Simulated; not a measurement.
# KSrBiWO6 (F-43m): the gap up the ladder of methods

Which level of theory is worth its cost for the gap of KSrBiWO6 (F-43m)?

Method: density functionals, hybrids and G0W0, plane waves, PAW.

## Step 1: Set-up

The structure is cubic, space group F-43m (No. 216). The conventional cell has a = 8.545 Å, b = 8.545 Å, c = 8.545 Å, α = 90.00°, β = 90.00°, γ = 90.00°. Nearest to K lie 12 O at 3.03 Å. Sr has 12 O at 3.03 Å nearest. Bi has 6 O at 2.34 Å nearest. Nearest to W lie 6 O at 1.94 Å. Nearest to O lie 1 W at 1.94 Å and 1 Bi at 2.34 Å and 2 K at 3.03 Å and 2 Sr at 3.03 Å. Farther neighbours and most contacts between anions are not listed.

The cell is the Materials Project's (PBE, PBE+U or r2SCAN) relaxed one; the ions were relaxed with PBE or PBE+U in the database cell. Spin-orbit coupling is left out unless a step names it.

## Step 2: LDA on the 6×6×6 mesh

This step: DFT, LDA, plane waves, PAW; PAW set soft_1.

Input file input.yaml:

```yaml
crystal:
  lattice:
    - [0.0, 4.27241772, 4.27241772]
    - [4.27241772, 0.0, 4.27241772]
    - [4.27241772, 4.27241772, 0.0]
  atoms:
    - { symbol: K, position: [0.25, 0.25, 0.25] }
    - { symbol: Sr, position: [0.75, 0.75, 0.75] }
    - { symbol: Bi, position: [0.0, 0.0, 0.0] }
    - { symbol: W, position: [0.5, 0.5, 0.5] }
    - { symbol: O, position: [0.7264775472, 0.2735224528, 0.2735224528] }
    - { symbol: O, position: [0.2735224528, 0.7264775472, 0.7264775472] }
    - { symbol: O, position: [0.7264775472, 0.7264775472, 0.2735224528] }
    - { symbol: O, position: [0.2735224528, 0.2735224528, 0.7264775472] }
    - { symbol: O, position: [0.2735224528, 0.7264775472, 0.2735224528] }
    - { symbol: O, position: [0.7264775472, 0.2735224528, 0.7264775472] }
kpoints:
  mp_grid: { grid: [6, 6, 6] }
  band_path:
    path:
      - [0.0, 0.0, 0.0]
      - [-0.5, -0.5, 0.0]
      - [-0.375, -0.375, 0.25]
      - [-0.375, 0.0, 0.375]
      - [0.0, 0.0, 0.5]
      - [-0.5, -0.25, 0.25]
    npoints: 1
hamiltonian:
  xc: lda
  pseudopotentials: { kind: paw, paw: { folder: soft_1 }, xc_functional: pbe }
scf:
  occupations: { method: fixed }
  n_extra_bands: 7
output:
  eigenvalues: true
  forces: true
  stress: true
```

Run with:

```console
$ dft run input.yaml --threads 2 --pin off --max-ram 92160MiB --backend cuda --events-out ev --progress --plain --runs-dir out --devices 1 --max-vram 13GiB
```

Numbers of over 12 decimals in the logs are rounded to 6 here.

The program printed:

```text
scf.n_extra_bands = 7 over 42 filled bands (N_el = 84.0): the run solves 49 bands
GPUs: using 1 of 1 available (devices: 1).
Engine: dft, x86_64-unknown-linux-gnu
Pseudopotentials: kind: paw
Pseudopotential: K, paw, valence charge 9, recommended cutoff 420 eV (normal), soft_1/K.paw
Pseudopotential: Sr, paw, valence charge 10, recommended cutoff 420 eV (normal), soft_1/Sr.paw
Pseudopotential: Bi, paw, valence charge 15, recommended cutoff 420 eV (normal), soft_1/Bi.paw
Pseudopotential: W, paw, valence charge 14, recommended cutoff 420 eV (normal), soft_1/W.paw
Pseudopotential: O, paw, valence charge 6, recommended cutoff 420 eV (normal), soft_1/O.paw
Functional definition: SPW92
  exchange = slater_x
  correlation = pw_c
device memory: the entry about to start is reckoned to put 3.3 GiB on a device that reports 60.8 GiB free (of which the cap on the GPU budget leaves the run 13.0 GiB)
GPU FFT provider: cuFFT
GPU libraries: cuBLAS 13.8.2, cuFFT 12.4.0, cuSOLVER 12.3.4
Crystal: 10 atoms, lattice volume = 155.974 Å³
Basis set: ecut = 420 eV, 3071 PW (Γ)
Bands: 49, of which v1, the nominal top of the filled ones, is band 42 counted from 1 (41 counted from 0)
Symmetry: 24 space group operations
Space group: F-43m (ITA 216), of the structure as read, at distance tolerance 5.4e-5 Å
k-points: 16 of 216 (time reversal used)
Non-local potential: K, projectors of the file, l = 0: 3, l = 1: 2, l = 2: 2
Non-local potential: Sr, projectors of the file, l = 0: 3, l = 1: 2, l = 2: 2
Non-local potential: Bi, projectors of the file, l = 0: 2, l = 1: 2, l = 2: 2, l = 3: 1
Non-local potential: W, projectors of the file, l = 0: 3, l = 1: 2, l = 2: 2, l = 3: 1
Non-local potential: O, projectors of the file, l = 0: 2, l = 1: 2, l = 2: 1
PAW form: soft (Blöchl's): semilocal exchange-correlation on the pseudo side does not see the compensation charge
PAW frozen core: K, regenerated for the run's functional, and the local potential with it (the file was generated under x = pbe(κ = 0.804, μ = 0.219515), c = pbe(β = 0.066725))
PAW frozen core: Sr, regenerated for the run's functional, and the local potential with it (the file was generated under x = pbe(κ = 0.804, μ = 0.219515), c = pbe(β = 0.066725))
PAW frozen core: Bi, regenerated for the run's functional, and the local potential with it (the file was generated under x = pbe(κ = 0.804, μ = 0.219515), c = pbe(β = 0.066725))
PAW frozen core: W, regenerated for the run's functional, and the local potential with it (the file was generated under x = pbe(κ = 0.804, μ = 0.219515), c = pbe(β = 0.066725))
PAW frozen core: O, regenerated for the run's functional, and the local potential with it (the file was generated under x = pbe(κ = 0.804, μ = 0.219515), c = pbe(β = 0.066725))
PAW one-centre angular grid: K, 110 points (default); XC on 64 Gauss nodes
PAW one-centre angular grid: Sr, 110 points (default); XC on 64 Gauss nodes
PAW one-centre angular grid: Bi, 590 points (default); XC on 64 Gauss nodes
PAW one-centre angular grid: W, 590 points (default); XC on 64 Gauss nodes
PAW one-centre angular grid: O, 110 points (default); XC on 64 Gauss nodes
Initial density: superposition of atomic densities (chi_scale 0.1, normalization cell, long waves kept (reshape's long-wave potential 0.02 eV rms))
Initial wavefunctions: pseudopotential atomic-orbital guess
GPU buffer pool allocated for 91125 grid points (all kernels)
GPU transforms: local potential and band sums: pruned to the plane-wave sphere, on 45×45×45
Functional: x = slater, c = lda
SCF iter   1: F=—  HF=-30500.467563 eV  |F-HF|=—  |Δ(HF+E_count)|=         —  Δρ=6.65e-2  dr2=1.38e1  ethr=3.10e-3  ⟨swp⟩=7.6  Hψ=3201  notcnv=0  defer=64
preconditioner: auto → Resta (q_TF=auto, 2.461 Å⁻¹)  ε∞=4.0  [insulator: Δε(μ)=2.631 eV  Ē_g=14.617 eV  n_scr=50 (ndim 8)  ℏωp=25.2 eV  f_vac=0.000  ε∞_Penn≈4.0]
SCF iter   2: F=—  HF=-30496.912978 eV  |F-HF|=—  |Δ(HF+E_count)|=    3.55e0  Δρ=2.92e-2  dr2=1.44e0  ethr=3.10e-3  ⟨swp⟩=4.9  Hψ=1787  notcnv=0  defer=70
SCF iter   3: F=—  HF=-30496.499447 eV  |F-HF|=—  |Δ(HF+E_count)|=   4.14e-1  Δρ=1.30e-2  dr2=3.34e-1  ethr=1.71e-3  ⟨swp⟩=3.1  Hψ=1442  notcnv=0  defer=72
SCF iter   4: F=—  HF=-30496.419332 eV  |F-HF|=—  |Δ(HF+E_count)|=   8.01e-2  Δρ=6.82e-3  dr2=7.50e-2  ethr=3.97e-4  ⟨swp⟩=2.7  Hψ=1373  notcnv=0  defer=73
SCF iter   5: F=—  HF=-30496.399648 eV  |F-HF|=—  |Δ(HF+E_count)|=   1.97e-2  Δρ=1.85e-3  dr2=6.25e-3  ethr=8.93e-5  ⟨swp⟩=3.0  Hψ=1222  notcnv=0  defer=73
SCF iter   6: F=—  HF=-30496.398958 eV  |F-HF|=—  |Δ(HF+E_count)|=   6.90e-4  Δρ=8.18e-4  dr2=1.90e-3  ethr=7.44e-6  ⟨swp⟩=3.2  Hψ=1275  notcnv=0  defer=73
SCF iter   7: F=—  HF=-30496.398620 eV  |F-HF|=—  |Δ(HF+E_count)|=   3.38e-4  Δρ=1.29e-4  dr2=4.35e-5  ethr=2.26e-6  ⟨swp⟩=2.0  Hψ=1085  notcnv=0  defer=72
SCF iter   8: F=—  HF=-30496.398693 eV  |F-HF|=—  |Δ(HF+E_count)|=   7.25e-5  Δρ=9.73e-5  dr2=2.86e-5  ethr=5.18e-8  ⟨swp⟩=2.2  Hψ=1247  notcnv=0  defer=70
SCF iter   9: F=—  HF=-30496.398686 eV  |F-HF|=—  |Δ(HF+E_count)|=   6.80e-6  Δρ=8.41e-6  dr2=2.37e-7  ethr=3.41e-8  ⟨swp⟩=2.1  Hψ=1007  notcnv=0  defer=69
SCF iter  10: F=-30496.398686 eV  HF=-30496.398686 eV  |F-HF|=7.46e-9  |Δ(HF+E_count)|=   1.39e-7  Δρ=1.68e-6  dr2=9.98e-9  ethr=1.19e-10  ⟨swp⟩=16.4  Hψ=4561  notcnv=0
SCF 1 converged in 10 iterations: F = -30496.398686 eV  dr2 = 9.98e-9
[...]
device memory: the entry about to start is reckoned to put 2.3 GiB on a device that reports 55.4 GiB free (of which the cap on the GPU budget leaves the run 13.0 GiB)
NSCF: frozen V_eff on 6 k-points
SCF converged after 10 iterations
Free energy (F): -30496.398686 eV
Harris-Foulkes:  -30496.398686 eV  (|F-HF|=7.46e-9)
Internal energy: -30496.398686 eV  (E = F + TS)
E sigma→0 (E₀):  -30496.398686 eV
Fermi energy:    8.110292 eV
--- Per-component energies (eV) ---
  E_band       = -556.364072
  E_kinetic    = 2149.788716
  E_local      = -5794.711638  (includes V_loc(G=0)·N_el)
  E_nonlocal   = 972.093963
  E_hartree    = 2067.810739
  E_xc         = -1143.794875
  E_vxc        = -1222.745782  (∫ρ·V_xc dr)
  E_paw        = -22915.274737  (= ΣΔE_a)
  E_vpaw       = -796.417630  (= ΣTr[D̂ρ^β])
  E_aug_tail   = 0.004938  (compensation charges beyond the density's cutoff)
  E_ewald      = -5833.727384
  E_core_change = 1.411592  (= ΣΔE_core)
  E_smearing   = -0.000000  (= −TS)
  E_closure    = -0.000000  (closes the sum)
  Σ components = -30496.398686   (vs F -30496.398686, Δ=0.00e0)
--- Forces (eV/Å), atoms counted from 1 ---
  atom   1  K      0.00000000    -0.00000000     0.00000000
  atom   2  Sr     0.00000000    -0.00000000    -0.00000000
  atom   3  Bi    -0.00000000     0.00000000     0.00000000
  atom   4  W      0.00000000    -0.00000000    -0.00000000
  atom   5  O      0.31914281     0.00000000     0.00000000
  atom   6  O     -0.31914281    -0.00000000     0.00000000
  atom   7  O      0.00000000    -0.00000000    -0.31914281
  atom   8  O     -0.00000000     0.00000000     0.31914281
  atom   9  O     -0.00000000     0.31914281     0.00000000
  atom  10  O      0.00000000    -0.31914281    -0.00000000
  max |Σ_I F_I| component: 1.06e-16 eV/Å
--- Stress (GPa, compression-positive) ---
       -9.286547       0.000000      -0.000000
        0.000000      -9.286547       0.000000
       -0.000000       0.000000      -9.286547
  P = ⅓ Tr σ = -9.2865 GPa (-92.865 kbar)
--- Band table (eV; the first three rows and the last of 16) ---
  k-point 0: bands = [... 38 lower, 6.3742, 7.2688, 7.2688, 7.2688, 10.4351, 10.4351, 10.4351, 12.0348, ... 3 higher]
  k-point 1: bands = [... 38 lower, 7.0203, 7.1465, 7.1465, 7.2157, 10.3646, 10.5043, 10.5043, 11.9898, ... 3 higher]
  k-point 2: bands = [... 38 lower, 6.8659, 6.8659, 7.0893, 7.7696, 10.1559, 10.5536, 10.5536, 12.0676, ... 3 higher]
  k-point 15: bands = [... 38 lower, 6.5215, 6.7396, 6.9177, 7.0833, 10.4054, 10.8640, 11.2033, 12.2596, ... 3 higher]
```

Wall time 5.9 s (1 × NVIDIA H100 80GB HBM3 (shared by 6 runs) with 2 threads of AMD EPYC 7R13 (Zen 3), shared host); peak memory 0.96 GiB.

This step gave:

- pressure: -9.287 GPa
- gap: 1.903 eV
- valence top at: L
- conduction bottom at: L
- least direct gap: 1.903 eV

The gap is direct, at (0.000, 0.000, 0.500). The pressure of -9 GPa says that this functional would shrink the cell; it is kept.

## Step 3: PBEsol on the 6×6×6 mesh

This step: DFT, PBEsol, plane waves, PAW; PAW set soft_1.

input.yaml, as its differences from that of step 2:

```diff
@@ -28,3 +28,3 @@
 hamiltonian:
-  xc: lda
+  xc: pbesol
   pseudopotentials: { kind: paw, paw: { folder: soft_1 }, xc_functional: pbe }
```

The program printed:

```text
[...]
GPUs: using 1 of 1 available (devices: 1).
[...]
GPU FFT provider: cuFFT
GPU libraries: cuBLAS 13.8.2, cuFFT 12.4.0, cuSOLVER 12.3.4
Crystal: 10 atoms, lattice volume = 155.974 Å³
Basis set: ecut = 420 eV, 3071 PW (Γ), exchange–correlation on 90×90×90 points (8 copies of the dense FFT grid, shifted against one another)
Bands: 49, of which v1, the nominal top of the filled ones, is band 42 counted from 1 (41 counted from 0)
Symmetry: 24 space group operations
[...]
k-points: 16 of 216 (time reversal used)
[...]
GPU buffer pool allocated for 91125 grid points (all kernels)
[...]
SCF iter   1: F=—  HF=-30884.887173 eV  |F-HF|=—  |Δ(HF+E_count)|=         —  Δρ=6.69e-2  dr2=1.39e1  ethr=3.10e-3  ⟨swp⟩=7.4  Hψ=3142  notcnv=0  defer=63
[...]
atom   5  O      0.16017537     0.00000000     0.00000000
  atom   6  O     -0.16017537     0.00000000    -0.00000000
  atom   7  O      0.00000000    -0.00000000    -0.16017537
  atom   8  O     -0.00000000     0.00000000     0.16017537
  atom   9  O     -0.00000000     0.16017537     0.00000000
  atom  10  O      0.00000000    -0.16017537    -0.00000000
  max |Σ_I F_I| component: 5.55e-17 eV/Å
--- Stress (GPa, compression-positive) ---
       -5.517156       0.000000      -0.000000
       -0.000000      -5.517156       0.000000
       -0.000000       0.000000      -5.517156
  P = ⅓ Tr σ = -5.5172 GPa (-55.172 kbar)
--- Band table (eV; the first three rows and the last of 16) ---
  k-point 0: bands = [... 38 lower, 6.6327, 7.5233, 7.5233, 7.5233, 10.7378, 10.7378, 10.7378, 12.3648, ... 3 higher]
  k-point 1: bands = [... 38 lower, 7.2936, 7.4018, 7.4018, 7.4703, 10.6680, 10.8065, 10.8065, 12.3113, ... 3 higher]
  k-point 2: bands = [... 38 lower, 7.1228, 7.1228, 7.3442, 8.0515, 10.4591, 10.8540, 10.8540, 12.3500, ... 3 higher]
  k-point 15: bands = [... 38 lower, 6.7804, 6.9975, 7.1877, 7.3394, 10.7157, 11.1674, 11.5022, 12.5431, ... 3 higher]
[key lines of the parts left out:]
SCF converged after 10 iterations
Free energy (F): -30880.974411 eV
Fermi energy:    8.396223 eV
```

Elapsed: 7.7 s, on 1 × NVIDIA H100 80GB HBM3 (shared by 6 runs) with 2 threads; peak memory 0.96 GiB.

Numbers from this step:

```yaml
pressure: -5.517 GPa
gap: 1.919 eV
valence_top_at: L
conduction_bottom_at: L
least_direct_gap: 1.919 eV
```

The gap stands +0.02 eV against LDA.

## Step 4: PBE on the 6×6×6 mesh

This step: DFT, PBE, plane waves, PAW; PAW set soft_1.

input.yaml, as its differences from that of step 3:

```diff
@@ -20,14 +20,10 @@
     path:
-      - [0.0, 0.0, 0.0]
-      - [-0.5, -0.5, 0.0]
-      - [-0.375, -0.375, 0.25]
-      - [-0.375, 0.0, 0.375]
-      - [0.0, 0.0, 0.5]
-      - [-0.5, -0.25, 0.25]
-    npoints: 1
+      - [[0.0, 0.0, 0.0], [-0.5, -0.5, 0.0], [-0.375, -0.375, 0.25]]
+      - [[-0.375, 0.0, 0.375], [0.0, 0.0, 0.0], [0.0, 0.0, 0.5], [-0.5, -0.25, 0.25], [-0.5, -0.5, 0.0]]
+    npoints: 10
 hamiltonian:
-  xc: pbesol
-  pseudopotentials: { kind: paw, paw: { folder: soft_1 }, xc_functional: pbe }
+  xc: pbe
+  pseudopotentials: { kind: paw, paw: { folder: soft_1 } }
 scf:
-  occupations: { method: fixed }
+  occupations: { method: fermi_dirac, width: 0.02 }
   n_extra_bands: 7
@@ -37 +33,5 @@
   stress: true
+  write_density: true
+  write_potential: true
+  elf: true
+  volumetric_format: npy
```

The program printed:

```text
[...]
GPUs: using 1 of 1 available (devices: 1).
[...]
GPU FFT provider: cuFFT
GPU libraries: cuBLAS 13.8.2, cuFFT 12.4.0, cuSOLVER 12.3.4
Crystal: 10 atoms, lattice volume = 155.974 Å³
Basis set: ecut = 420 eV, 3071 PW (Γ), exchange–correlation on 90×90×90 points (8 copies of the dense FFT grid, shifted against one another)
[...]
k-point 0: bands = [... 38 lower, 6.7911, 7.6684, 7.6684, 7.6684, 10.9414, 10.9414, 10.9414, 12.5853, ... 3 higher]
  k-point 1: bands = [... 38 lower, 7.4559, 7.5499, 7.5499, 7.6163, 10.8749, 11.0076, 11.0076, 12.5562, ... 3 higher]
  k-point 2: bands = [... 38 lower, 7.2770, 7.2770, 7.4926, 8.2101, 10.6752, 11.0545, 11.0545, 12.5553, ... 3 higher]
  k-point 15: bands = [... 38 lower, 6.9411, 7.1535, 7.3444, 7.4883, 10.9202, 11.3557, 11.6775, 12.7603, ... 3 higher]
[key lines of the parts left out:]
SCF converged after 9 iterations
Free energy (F): -31277.452541 eV
Fermi energy:    9.544088 eV
P = ⅓ Tr σ = -1.2809 GPa (-12.809 kbar)
```

Elapsed: 16 s, on 1 × NVIDIA H100 80GB HBM3 (shared by 6 runs) with 2 threads; peak memory 1 GiB.

This step gave:

```
pressure             : -1.281 GPa
gap                  : 1.987 eV
valence top at       : L
conduction bottom at : L
least direct gap     : 1.987 eV
```

The gap stands +0.08 eV against LDA.

## Step 5: PBE+SOC on the 6×6×6 mesh

Spin-orbit coupling can split or shift the edges; a non-collinear run measures by how much.

This step: DFT, PBE with spin-orbit coupling, plane waves, PAW; PAW set soft_1.

input.yaml, as its differences from that of step 4:

```diff
@@ -20,11 +20,18 @@
     path:
-      - [[0.0, 0.0, 0.0], [-0.5, -0.5, 0.0], [-0.375, -0.375, 0.25]]
-      - [[-0.375, 0.0, 0.375], [0.0, 0.0, 0.0], [0.0, 0.0, 0.5], [-0.5, -0.25, 0.25], [-0.5, -0.5, 0.0]]
-    npoints: 10
+      - [0.0, 0.0, 0.0]
+      - [-0.5, -0.5, 0.0]
+      - [-0.375, -0.375, 0.25]
+      - [-0.375, 0.0, 0.375]
+      - [0.0, 0.0, 0.5]
+      - [-0.5, -0.25, 0.25]
+    npoints: 1
 hamiltonian:
   xc: pbe
-  pseudopotentials: { kind: paw, paw: { folder: soft_1 } }
+  pseudopotentials: { kind: paw_fr, paw: { folder: soft_1 } }
 scf:
-  occupations: { method: fermi_dirac, width: 0.02 }
-  n_extra_bands: 7
+  occupations: { method: fixed }
+  n_extra_bands: 14
+magnetization:
+  noncollinear: true
+  spin_orbit: true
 output:
@@ -33,5 +40 @@
   stress: true
-  write_density: true
-  write_potential: true
-  elf: true
-  volumetric_format: npy
```

The program printed:

```text
[...]
GPUs: using 1 of 1 available (devices: 1).
[...]
non-collinear run that drives no moment, with spin-orbit: no starting moment large enough to seed its density (crystal.atoms[].spin), no starting occupations that ask for one, no magnetisation constraint and no magnetic field, so the semilocal B_xc is pinned to zero
[...]
k-point 1: bands = [... 80 lower, 7.5330, 7.5336, 7.5897, 7.5897, 10.6458, 10.6458, 10.8720, 10.8831, ... 10 higher]
  k-point 2: bands = [... 80 lower, 7.4661, 7.4661, 8.2240, 8.2240, 10.3245, 10.3245, 10.9791, 10.9893, ... 10 higher]
  k-point 15: bands = [... 80 lower, 7.3435, 7.3457, 7.4617, 7.4619, 10.8078, 10.8198, 11.2842, 11.2945, ... 10 higher]
[key lines of the parts left out:]
SCF converged after 10 iterations
Magnetization: |M| = 0.0000 μB,  M = (+0.0000, +0.0000, +0.0000) μB
Free energy (F): -31344.172253 eV
Fermi energy:    8.564591 eV
P = ⅓ Tr σ = -1.2187 GPa (-12.187 kbar)
```

The job ended after 13 s (1 × NVIDIA H100 80GB HBM3 (shared by 6 runs) with 2 threads; peak memory 1.1 GiB; 10 s of CPU time).

Numbers from this step:

| Property | Result |
| --- | --- |
| pressure | -1.219 GPa |
| gap | 1.575 eV |
| valence top at | L |
| conduction bottom at | L |
| least direct gap | 1.575 eV |

The gap stands −0.41 eV against PBE.

## Step 6: r2SCAN on the 6×6×6 mesh

r2SCAN sits between gradient functionals and hybrids in what it does to gaps, at little more than semilocal cost.

This step: DFT, r2SCAN, plane waves, PAW; PAW set soft_1.

input.yaml, as its differences from that of step 5:

```diff
@@ -28,10 +28,7 @@
 hamiltonian:
-  xc: pbe
-  pseudopotentials: { kind: paw_fr, paw: { folder: soft_1 } }
+  xc: r2scan
+  pseudopotentials: { kind: paw, paw: { folder: soft_1 } }
 scf:
   occupations: { method: fixed }
-  n_extra_bands: 14
-magnetization:
-  noncollinear: true
-  spin_orbit: true
+  n_extra_bands: 7
 output:
```

The program printed:

```text
[...]
GPUs: using 1 of 1 available (devices: 1).
[...]
GPU FFT provider: cuFFT
GPU libraries: cuBLAS 13.8.2, cuFFT 12.4.0, cuSOLVER 12.3.4
Crystal: 10 atoms, lattice volume = 155.974 Å³
Basis set: ecut = 500 eV, 3839 PW (Γ), exchange–correlation on 180×180×180 points (64 copies of the dense FFT grid, shifted against one another)
[...]
k-point 0: bands = [... 38 lower, 6.4041, 7.2966, 7.2966, 7.2966, 10.9101, 10.9101, 10.9101, 12.7940, ... 3 higher]
  k-point 1: bands = [... 38 lower, 7.1788, 7.1788, 7.1923, 7.2427, 10.8535, 10.9750, 10.9750, 12.7525, ... 3 higher]
  k-point 2: bands = [... 38 lower, 6.9065, 6.9065, 7.1150, 7.9697, 10.6772, 11.0288, 11.0288, 12.6805, ... 3 higher]
  k-point 15: bands = [... 38 lower, 6.5635, 6.7758, 7.0275, 7.1150, 10.8914, 11.3176, 11.6268, 12.9185, ... 3 higher]
[key lines of the parts left out:]
SCF converged after 10 iterations
Free energy (F): -31327.260186 eV
Fermi energy:    8.311075 eV
P = ⅓ Tr σ = -5.2104 GPa (-52.104 kbar)
```

Wall time 12 s (1 × NVIDIA H100 80GB HBM3 (shared by 6 runs) with 2 threads); peak memory 1.2 GiB; 7.1 s of CPU time.

This step gave:

```yaml
pressure: -5.210 GPa
gap: 2.244 eV
valence_top_at: L
conduction_bottom_at: L
least_direct_gap: 2.244 eV
```

The gap stands +0.34 eV against LDA.

(Part 1 of 2 ends here.)

[Paths, hosts, dates, memory and timing lines, banners, echoed tables and standing remarks are left out of the program output.]

[Logs are printed without paths, hosts, clocks, repeated set-up lines and the standing remarks that a program may print on its own settings, such as how far it seeks lower states.]

[Runs of the session that timed out or met a known fault of the program may be left out.]

[Cells called generated may have been cut or substituted from an entry of the Crystallography Open Database or the Materials Project.]

[Hosts, paths, dates, database ids (printed as entryN), source tags and the programs' standing remarks are cut or masked in the printed files.]
